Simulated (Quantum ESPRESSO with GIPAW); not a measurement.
# 19F and 133Cs NMR of Cs2GeF6, calculated

Aim: the magnetic shielding of every site in Cs2GeF6.

Calculated with Quantum ESPRESSO with GIPAW 8.0dev (patched build); DFT, PBEsol, plane-wave PAW (pslibrary 1.0.0 recipes), scalar-relativistic, GIPAW; a patched development version of the program.

The database entry behind the starting cell is an old determination (1927), so it need not match the best structure at ambient conditions.

## Step 1: The starting structure

It takes space group Fm-3m (No. 225, cubic). Conventional cell: a = 8.990 Å, b = 8.990 Å, c = 8.990 Å, α = 90.00°, β = 90.00°, γ = 90.00°. Cs has 12 F at 3.21 Å nearest. Ge has 6 F at 1.82 Å nearest. Nearest to F lie 1 Ge at 1.82 Å and 4 Cs at 3.21 Å. Farther neighbours and most contacts between anions are not listed.

The cell is an entry of the Crystallography Open Database; it need not be the form that is stable at ambient conditions.

This structure had its atoms relaxed beforehand (DFT, PBEsol, plane-wave PAW (pslibrary 1.0.0 recipes), Quantum ESPRESSO with GIPAW), starting from the database entry, since shieldings follow bond lengths closely.

## Step 2: The SCF step

The shielding is a linear response of the occupied states, which this run provides. It is converged far beyond what an energy needs, since the response uses the wavefunctions themselves. No empty states are asked for: the response is solved without them. The mesh has a spacing of 0.41 Å⁻¹ at most. The PAW files were made with ld1.x from the pslibrary 1.0.0 recipes, with GIPAW reconstruction switched on (the recipe of F and Cs slightly mended, as the packaged one fails to give a sound file).

File scf.in:

```
&control
  calculation = 'scf'
  prefix = 'x'
  outdir = './tmp/'
  pseudo_dir = './'
/
&system
  ibrav = 0
  nat = 9
  ntyp = 3
  ecutwfc = 55
  ecutrho = 330
  nbnd = 37
/
&electrons
  conv_thr = 1.0d-10
  mixing_beta = 0.7
  electron_maxstep = 100
/
ATOMIC_SPECIES
  Cs 132.905 Cs.pbesol-spnd-kjpaw_psl.1.0.0-gipaw.UPF
  Ge 72.630 Ge.pbesol-dn-kjpaw_psl.1.0.0-gipaw.UPF
  F 18.998 F.pbesol-n-kjpaw_psl.1.0.0-gipaw.UPF
CELL_PARAMETERS angstrom
  0.00000000 4.49500000 4.49500000
  4.49500000 0.00000000 4.49500000
  4.49500000 4.49500000 0.00000000
ATOMIC_POSITIONS crystal
  Cs 0.75000000 0.75000000 0.75000000
  Cs 0.25000000 0.25000000 0.25000000
  Ge 0.00000000 0.00000000 -0.00000000
  F 0.79713307 0.79713307 0.20286693
  F 0.20286693 0.20286693 0.79713307
  F 0.79713307 0.20286693 0.79713307
  F 0.20286693 0.79713307 0.79713307
  F 0.20286693 0.79713307 0.20286693
  F 0.79713307 0.20286693 0.20286693
K_POINTS automatic
  3 3 3 0 0 0
```

On the command line:

```sh
$ mpirun -np 4 pw.x -nk 4 -in scf.in > scf.out
```

Output:

```text
using ibrav=0 with symmetry is DISCOURAGED, use correct ibrav instead

     bravais-lattice index     =            0
     lattice parameter (alat)  =      12.0128  a.u.
     unit-cell volume          =    1225.7889 (a.u.)^3
     number of atoms/cell      =            9
     number of atomic types    =            3
     number of electrons       =        74.00
     number of Kohn-Sham states=           37
     kinetic-energy cutoff     =      55.0000  Ry
     charge density cutoff     =     330.0000  Ry
     scf convergence threshold =      1.0E-10
     mixing beta               =       0.7000
     number of iterations used =            8  plain     mixing
     Exchange-correlation= SLA-PW-PSX-PSC
                           (   1   4  10   8   0   0   0)
[...]
Cs                9.00   132.90500     Cs( 1.00)
     Ge               14.00    72.63000     Ge( 1.00)
     F                 7.00    18.99800     F ( 1.00)

     48 Sym. Ops., with inversion, found
[...]
number of k points=     4
[...]
Dense  grid:   124389 G-vectors     FFT dimensions: (  72,  72,  72)

     Smooth grid:    67529 G-vectors     FFT dimensions: (  60,  60,  60)

     Check: negative core charge=   -0.000002

     Initial potential from superposition of free atoms

     starting charge      73.9212, renormalised to      74.0000
     Starting wfcs are   43 randomized atomic wfcs

     Self-consistent Calculation

     iteration #  1     ecut=    55.00 Ry     beta= 0.70
     Davidson diagonalization with overlap
     ethr =  1.00E-02,  avg # of iterations =  2.0

     total energy              =   -1484.42801995 Ry
     estimated scf accuracy    <       0.98059342 Ry

     iteration #  2     ecut=    55.00 Ry     beta= 0.70
     Davidson diagonalization with overlap
     ethr =  1.33E-03,  avg # of iterations =  3.0

     total energy              =   -1484.73372467 Ry
     estimated scf accuracy    <       0.99837846 Ry

     iteration #  3     ecut=    55.00 Ry     beta= 0.70
     Davidson diagonalization with overlap
     ethr =  1.33E-03,  avg # of iterations =  3.0

     total energy              =   -1484.90915495 Ry
     estimated scf accuracy    <       0.00722494 Ry

[...]
total energy              =   -1484.91434876 Ry
[...]
iteration # 11     ecut=    55.00 Ry     beta= 0.70
     Davidson diagonalization with overlap
     ethr =  2.01E-12,  avg # of iterations =  5.5

     total energy              =   -1484.91434876 Ry
     estimated scf accuracy    <          2.9E-10 Ry

     iteration # 12     ecut=    55.00 Ry     beta= 0.70
     Davidson diagonalization with overlap
     ethr =  3.88E-13,  avg # of iterations =  3.5

     End of self-consistent calculation
     [one-electron energies left out]

!    total energy              =   -1484.91434876 Ry
     total all-electron energy =    -36526.373027 Ry
     estimated scf accuracy    <          4.6E-12 Ry

     The total energy is the sum of the following terms:
     one-electron contribution =    -477.75180856 Ry
     hartree contribution      =     282.65975442 Ry
     xc contribution           =    -137.98412311 Ry
     ewald contribution        =    -260.06376959 Ry
     one-center paw contrib.   =    -891.77440192 Ry

     convergence has been achieved in  12 iterations
[...]
JOB DONE.
```

Run time: 22 s. Hardware: 4 MPI ranks of Arm Neoverse V2, shared host; peak memory 0.96 GiB.

It converged in 12 cycles to an estimated accuracy of 5e-12 Ry, on 4 irreducible k-points.

## Step 3: Magnetic response

The job finds the current that a weak uniform field induces (applied as a long wave, q_gipaw) and the field that this current makes at each nucleus. On atoms with p or d valence electrons much of the paramagnetic part arises close to the nucleus, where the PAW partial waves rebuild the true states. pawproj makes the reconstruction use the PAW data sets' own projectors.

File nmr.in:

```
&inputgipaw
  job = 'nmr'
  prefix = 'x'
  tmp_dir = './tmp/'
  restart_mode = 'from_scratch'
  verbosity = 'low'
  q_gipaw = 0.01
  spline_ps = .true.
  conv_threshold = 1.0d-11
  use_nmr_macroscopic_shape = .false.
  pawproj(1) = .true.
  pawproj(2) = .true.
  pawproj(3) = .true.
/
```

On the command line:

```sh
$ mpirun -np 4 gipaw.x -in nmr.in > nmr.out
```

Output:

```text
[banner, memory and clock lines left out]
[a note of our patched build left out]

     Parallelizing q-star over 1 images

     IMPORTANT: XC functional enforced from input :
     Exchange-correlation= PBESOL
                           (   1   4  10   8   0   0   0)
     Any further DFT definition will be discarded
     Please, verify this is what you really want

     Check: negative core charge=   -0.000002
[...]
projs nearly linearly dependent: l=0  n1,n2= 1, 2  s=  0.99599683
[...]
alpha_pv=     44.8238 eV

     spline_ps is .false., expect some extrapolation errors

     q-space interpolation up to    66.00 Rydberg

     GIPAW job: nmr
     NMR macroscopic correction: no
[...]
Computing the magnetic susceptibility     isolve=0    ethr=  0.1000E-10
     Starting from scratch
     k-point #    1 of     4      pool #  1    cpu time:       1.5
[...]
End of magnetic susceptibility calculation

     f-sum rule (1st term):
           -62.1838          0.0000          0.0000
             0.0000        -62.1838          0.0000
             0.0000          0.0000        -62.1838

     f-sum rule (2nd term):
            -1.9456         -0.0000          0.0000
             0.0000         -1.9456          0.0000
            -0.0000          0.0000         -1.9456

     f-sum rule (should be   -64.1122):
           -64.1294          0.0000          0.0000
             0.0000        -64.1294          0.0000
             0.0000          0.0000        -64.1294

[... susceptibilities left out ...]
     Contributions to the NMR chemical shifts: -------------------------------

     Macroscopic shape contribution in ppm:                    0.00
             0.0000          0.0000          0.0000
             0.0000          0.0000          0.0000
             0.0000          0.0000          0.0000

     Core contribution in ppm:

     Atom  1  Cs  pos: (  1.060660  1.060660  1.060660)  core sigma:        5983.18
     Atom  2  Cs  pos: (  0.353553  0.353553  0.353553)  core sigma:        5983.18
     Atom  3  Ge  pos: (  0.000000  0.000000  0.000000)  core sigma:        2450.56
     Atom  4  F   pos: (  0.707107  0.707107  1.127316)  core sigma:         305.83
     Atom  5  F   pos: (  0.707107  0.707107  0.286897)  core sigma:         305.83
     Atom  6  F   pos: (  0.707107  1.127316  0.707107)  core sigma:         305.83
     Atom  7  F   pos: (  1.127316  0.707107  0.707107)  core sigma:         305.83
     Atom  8  F   pos: (  0.707107  0.286897  0.707107)  core sigma:         305.83
     Atom  9  F   pos: (  0.286897  0.707107  0.707107)  core sigma:         305.83

     Bare contribution in ppm:

     Atom  1  Cs  pos: (  1.060660  1.060660  1.060660)  bare sigma:          98.38
[...]
Atom  2  Cs  pos: (  0.353553  0.353553  0.353553)  bare sigma:          98.38
[...]
Atom  3  Ge  pos: (  0.000000  0.000000  0.000000)  bare sigma:          26.89
[...]
Atom  4  F   pos: (  0.707107  0.707107  1.127316)  bare sigma:          74.72
[...]
Atom  5  F   pos: (  0.707107  0.707107  0.286897)  bare sigma:          74.72
[...]
Atom  6  F   pos: (  0.707107  1.127316  0.707107)  bare sigma:          74.72
[...]
Atom  7  F   pos: (  1.127316  0.707107  0.707107)  bare sigma:          74.72
[...]
Atom  8  F   pos: (  0.707107  0.286897  0.707107)  bare sigma:          74.72
[...]
Atom  9  F   pos: (  0.286897  0.707107  0.707107)  bare sigma:          74.72
[...]
Diamagnetic contribution in ppm:

     Atom  1  Cs  pos: (  1.060660  1.060660  1.060660)  dia sigma:         -22.59
[...]
Atom  2  Cs  pos: (  0.353553  0.353553  0.353553)  dia sigma:         -22.59
[...]
Atom  3  Ge  pos: (  0.000000  0.000000  0.000000)  dia sigma:         283.97
[...]
Atom  4  F   pos: (  0.707107  0.707107  1.127316)  dia sigma:          42.86
[...]
Atom  5  F   pos: (  0.707107  0.707107  0.286897)  dia sigma:          42.86
[...]
Atom  6  F   pos: (  0.707107  1.127316  0.707107)  dia sigma:          42.86
[...]
Atom  7  F   pos: (  1.127316  0.707107  0.707107)  dia sigma:          42.86
[...]
Atom  8  F   pos: (  0.707107  0.286897  0.707107)  dia sigma:          42.86
[...]
Atom  9  F   pos: (  0.286897  0.707107  0.707107)  dia sigma:          42.86
[...]
Paramagnetic contribution in ppm:

     Atom  1  Cs  pos: (  1.060660  1.060660  1.060660)  para sigma:       -2996.09
[...]
Atom  2  Cs  pos: (  0.353553  0.353553  0.353553)  para sigma:       -2996.09
[...]
Atom  3  Ge  pos: (  0.000000  0.000000  0.000000)  para sigma:          -9.73
[...]
Atom  4  F   pos: (  0.707107  0.707107  1.127316)  para sigma:         114.17
[...]
Atom  5  F   pos: (  0.707107  0.707107  0.286897)  para sigma:         114.17
[...]
Atom  6  F   pos: (  0.707107  1.127316  0.707107)  para sigma:         114.17
[...]
Atom  7  F   pos: (  1.127316  0.707107  0.707107)  para sigma:         114.17
[...]
Atom  8  F   pos: (  0.707107  0.286897  0.707107)  para sigma:         114.17
[...]
Atom  9  F   pos: (  0.286897  0.707107  0.707107)  para sigma:         114.17
[...]
Paramagnetic US occ-occ contribution in ppm:

     Atom  1  Cs  pos: (  1.060660  1.060660  1.060660)  para_oo sigma:          -4.33
[...]
Atom  2  Cs  pos: (  0.353553  0.353553  0.353553)  para_oo sigma:          -4.33
[...]
Atom  3  Ge  pos: (  0.000000  0.000000  0.000000)  para_oo sigma:         -13.22
[...]
Atom  4  F   pos: (  0.707107  0.707107  1.127316)  para_oo sigma:          -0.47
[...]
Atom  5  F   pos: (  0.707107  0.707107  0.286897)  para_oo sigma:          -0.47
[...]
Atom  6  F   pos: (  0.707107  1.127316  0.707107)  para_oo sigma:          -0.47
[...]
Atom  7  F   pos: (  1.127316  0.707107  0.707107)  para_oo sigma:          -0.47
[...]
Atom  8  F   pos: (  0.707107  0.286897  0.707107)  para_oo sigma:          -0.47
[...]
Atom  9  F   pos: (  0.286897  0.707107  0.707107)  para_oo sigma:          -0.47
[...]
Paramagnetic US L_R Q_R contribution in ppm:

     Atom  1  Cs  pos: (  1.060660  1.060660  1.060660)  para_lq sigma:        2583.72
[...]
Atom  2  Cs  pos: (  0.353553  0.353553  0.353553)  para_lq sigma:        2583.72
[...]
Atom  3  Ge  pos: (  0.000000  0.000000  0.000000)  para_lq sigma:       -1212.70
[...]
Atom  4  F   pos: (  0.707107  0.707107  1.127316)  para_lq sigma:        -328.05
[...]
Atom  5  F   pos: (  0.707107  0.707107  0.286897)  para_lq sigma:        -328.05
[...]
Atom  6  F   pos: (  0.707107  1.127316  0.707107)  para_lq sigma:        -328.05
[...]
Atom  7  F   pos: (  1.127316  0.707107  0.707107)  para_lq sigma:        -328.05
[...]
Atom  8  F   pos: (  0.707107  0.286897  0.707107)  para_lq sigma:        -328.05
[...]
Atom  9  F   pos: (  0.286897  0.707107  0.707107)  para_lq sigma:        -328.05
[...]
Total NMR chemical shifts in ppm: ---------------------------------------
     (adopting the Simpson convention for anisotropy and asymmetry)-----------

     Atom  1  Cs  pos: (  1.060660  1.060660  1.060660)  Total sigma:        5642.26
          5642.2645         -0.0000          0.0000
            -0.0000       5642.2645          0.0000
             0.0000          0.0000       5642.2645

     Cs      1    anisotropy:      0.00    eta:    0.0000
[...]
Atom  2  Cs  pos: (  0.353553  0.353553  0.353553)  Total sigma:        5642.26
[... its tensor is left out ...]
     Atom  3  Ge  pos: (  0.000000  0.000000  0.000000)  Total sigma:        1525.77
          1525.7716         -0.0000         -0.0000
            -0.0000       1525.7716         -0.0000
            -0.0000         -0.0000       1525.7716

     Ge      3    anisotropy:     -0.00    eta:    0.0000
[...]
Atom  4  F   pos: (  0.707107  0.707107  1.127316)  Total sigma:         209.07
           167.5690          0.0000          0.0000
             0.0000        167.5690         -0.0000
            -0.0000         -0.0000        292.0720

     F       4    anisotropy:    124.50    eta:    0.0000
[...]
Atom  5  F   pos: (  0.707107  0.707107  0.286897)  Total sigma:         209.07
[... its tensor is left out ...]
     Atom  6  F   pos: (  0.707107  1.127316  0.707107)  Total sigma:         209.07
[... its tensor is left out ...]
     Atom  7  F   pos: (  1.127316  0.707107  0.707107)  Total sigma:         209.07
[... its tensor is left out ...]
     Atom  8  F   pos: (  0.707107  0.286897  0.707107)  Total sigma:         209.07
[... its tensor is left out ...]
     Atom  9  F   pos: (  0.286897  0.707107  0.707107)  Total sigma:         209.07
[... its tensor is left out ...]
```

The job ended after 2.7 min (4 MPI ranks; peak memory 0.59 GiB; 11 min of CPU time).

The f-sum rule is met to 0.017 of 64.1 (0.03 %). Converged shieldings require that this miss be small, but a small miss does not prove them.

From the symmetric part of each tensor, with principal values σ11 ≤ σ22 ≤ σ33: σ_iso is their mean, the span is σ33 − σ11 and the skew 3(σ_iso − σ22)/span. (gipaw.x prints an anisotropy in another convention.)

| site | atom no. | atoms in cell | σ_iso (ppm) | span (ppm) | skew |
| --- | --- | --- | --- | --- | --- |
| Cs | 1 | 2 | 5642 | 0 | - |
| Ge | 3 | 1 | 1526 | 0 | - |
| F | 4 | 6 | 209.1 | 124.5 | 1.00 |

The macroscopic shape term is switched off. For a spherical sample the valence susceptibility of this run would add about 8 ppm to every site, a rough estimate, since the susceptibility converges slowly and lacks part of the PAW terms. Differences within the crystal don't depend on it, but shieldings of different compounds can't be compared to better than a few ppm without it.

Cs and Ge sit on cubic site symmetry, where the tensor must be isotropic. An axis of order three or more runs through F, so two principal values coincide and the skew is ±1. In this run the largest span is that of F (site symmetry 4mm), with principal values 167.6, 167.6 and 292.1 ppm. On F the most shielded direction lies along its short bond to Ge: a field along the bond can't mix the bonding orbital with those across it, so the paramagnetic term is smallest there.

## Step 4: NMR parameters by site

Covalently bonded atoms count as neighbours within 1.18 times the sum of their radii. Otherwise a cation's neighbours lie within 1.2 times its shortest bond (1.3 for large cations, each anion's radius taken off where they differ), and an anion's are the cations that count it.

| site | atom no. | atoms in cell | surroundings | bonds (Å) | σ_iso (ppm) |
| --- | --- | --- | --- | --- | --- |
| Cs | 1 | 2 | CsF12 | 3.207 | 5642 |
| Ge | 3 | 1 | GeF6 | 1.824 | 1526 |
| F | 4 | 6 | bound to GeCs4 | 1.82 to 3.21 | 209.1 |

Simulated spectrum: 19F MAS at 60 kHz, 23.5 T (941.8 MHz), lines broadened by 2 ppm; the axis counts ppm from the isotropic position of F, as −Δσ; rigid lattice, with dipolar and J couplings left out. Its lines over 1.5 % of the strongest:

| offset (ppm) | area |
| --- | --- |
| 63.7 | 0.15 |
| 0.0 | 1.00 |
| -63.7 | 0.10 |
| -127.4 | 0.03 |

Spinning sidebands lie 63.7 ppm apart.

## Step 5: Cost against result

Each row names what was changed: the structure as given shows what the relaxation did.

Changes of σ_iso (ppm) against the run above (PBEsol, cutoffs 55 and 330 Ry, mesh 3×3×3, 12 min). Times are CPU times of pw.x and gipaw.x together, on 4 MPI ranks of Arm Neoverse V2, shared host; on a shared host they are rough.

| run | CPU time | f-sum miss | Cs | Ge | F |
| --- | --- | --- | --- | --- | --- |
| structure as given | 12 min | 0.017 | +6.9 | -8.7 | +14.7 |

## Step 6: A run with a fault

One more run, with a slip of the kind that is easily made.

nmr.in: that of step 3 with these lines changed.

```diff
@@ -1,3 +1,3 @@
 &inputgipaw
-  job = 'nmr'
+  job = 'magres'
   prefix = 'x'
```

Output:

```text
[banner, memory and clock lines left out]
[a note of our patched build left out]

     Parallelizing q-star over 1 images

     IMPORTANT: XC functional enforced from input :
     Exchange-correlation= PBESOL
                           (   1   4  10   8   0   0   0)
     Any further DFT definition will be discarded
     Please, verify this is what you really want

     Check: negative core charge=   -0.000002
[...]
projs nearly linearly dependent: l=0  n1,n2= 1, 2  s=  0.99599683
[...]
alpha_pv=     44.8238 eV

     spline_ps is .false., expect some extrapolation errors

     q-space interpolation up to    66.00 Rydberg

     GIPAW job: magres

     Error in routine gipaw_main:
     wrong or undefined job in input

     stopping ...
```

Wall time 1.9 s (4 MPI ranks); peak memory 0.58 GiB.

The program stopped with an error: Error in routine gipaw_main: wrong or undefined job in input. The fault: an unknown job. 

## Step 7: What came out

```json
{
 "19F shielding without shape term": "209.1 ppm",
 "133Cs shielding without shape term": "5642 ppm",
 "73Ge shielding without shape term": "1526 ppm"
}
```

19F has one site (bound to GeCs4), with isotropic shielding 209.1 ppm (shape term left out). A shift needs a reference, δ = σ_ref − σ, fixed on measured compounds; for 19F of this kind at this level too few were at hand, or they scattered too widely about a line, so none is given. A finer mesh and a higher cutoff were not carried through on these files. Spin-orbit coupling is missing, which matters for Cs. The scalar-relativistic files are used with non-relativistic response operators, which weighs most on the heavy atoms' own shieldings. This build of gipaw.x prints that it is not audited and that its numbers are no references by themselves. It also reports spline_ps as false although the input sets it; why was not traced.

[Banner, clock, file and message-heading lines were taken out of the pw.x and gipaw.x logs.]

[Logs are printed without paths, hosts, clocks, repeated set-up lines and the standing remarks that a program may print on its own settings, such as how far it seeks lower states.]

[Hosts, paths, dates, database ids (printed as entryN), source tags and the programs' standing remarks are cut or masked in the printed files.]

[Where no reference line passes its bar on scatter, no shift is given, so a measured shift of this compound may stand uncompared.]
